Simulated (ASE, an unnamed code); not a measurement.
## ThTi2O6 (C2/m) (72 atoms): a reference run and its variants

The cell holds 72 atoms: 8 Th, 16 Ti and 48 O. Cell: a = 9.822 Å, b = 7.648 Å, c = 14.072 Å, α = 90.0°, β = 118.8°, γ = 90.0°. It derives from ThTi2O6 (C2/m), repeated 1×2×2. ThTi2O6, space group C2/m, structure from the Crystallography Open Database, 1 x 2 x 2 conventional cells; every coordinate displaced by a Gaussian of 0.01 Å.

Geometry: as in the input.

Reference run: Kohn-Sham DFT, PBE, norm-conserving pseudopotentials, plane waves (unnamed code), cutoff 1142.88 eV, Γ point, fixed occupations.

| Property | Result |
| --- | --- |
| r.m.s. force component | 0.8605 eV/Å |
| pressure | 4.101 GPa |
| gap (highest filled to lowest empty level) | 3.265 eV |
| SCF cycles | 13 |
| time | 31 s on 4 threads of AMD EPYC 9R45, shared host |

Q: Estimate how much each variant changes the results, and its time and memory.
- cutoff 685 eV
- cutoff 913 eV
- dispersion D3(BJ)
- support functions medium
- cutoff 1427 eV

Each row is set against the plane-wave reference (Kohn-Sham DFT, PBE, norm-conserving pseudopotentials, plane waves; r.m.s. force component 0.860 eV/Å). Energies are set beside the reference only for runs with its functional, potentials and electron count. The program adds a Pulay correction for the finite basis to its stress, so pressure follows the cutoff otherwise than in a code without one. Times are for 4 threads of AMD EPYC 9R45, shared host. The reference's time includes the DOS and grids, which some other runs skip.

| run | Δ force, r.m.s. (meV/Å) | share of r.m.s. force (%) | Δ energy (meV/atom) | Δ pressure (GPa) | Δ gap (eV) | cycles | time | host memory (GiB) |
| --- | --- | --- | --- | --- | --- | --- | --- | --- |
| reference | - | - | - | - | - | 13 | 31 s | 4.4 |
| cutoff 685 eV | 81.2 | 9.43 | 510 | 0.146 | 0.0806 | 13 | 9.7 s | 2.3 |
| cutoff 913 eV | 5.75 | 0.669 | 22.0 | -0.059 | 0.004 | 13 | 14 s | 3.2 |
| dispersion D3(BJ) | 5.78 | 0.672 | - | -3.00 | 0 | 13 | 21 s | 4.3 |
| support functions medium | 0.227 | 0.0264 | -0.696 | 0.0078 | -1.0e-4 | 15 | 4.5 min | 12 |
| cutoff 1427 eV | 0.034 | 0.0039 | -0.258 | 0 | 0 | 13 | 26 s | 5.7 |

The change to dispersion D3(BJ) moves the forces by 5.8 meV/Å r.m.s. (0.67 %). Among numerical settings the force difference runs from 0.034 meV/Å (cutoff 1427 eV) to 81 meV/Å (cutoff 685 eV). At 72 atoms the run with support functions medium takes roughly 8.8 times the time of plane waves (whose run also made extra analyses, so the like-for-like ratio is larger), in 15 SCF cycles against 13. Differences between support functions and plane waves include what basis error the plane-wave run still has. 

[Hosts, paths, dates, database ids (printed as entryN), source tags and the programs' standing remarks are cut or masked in the printed files.]
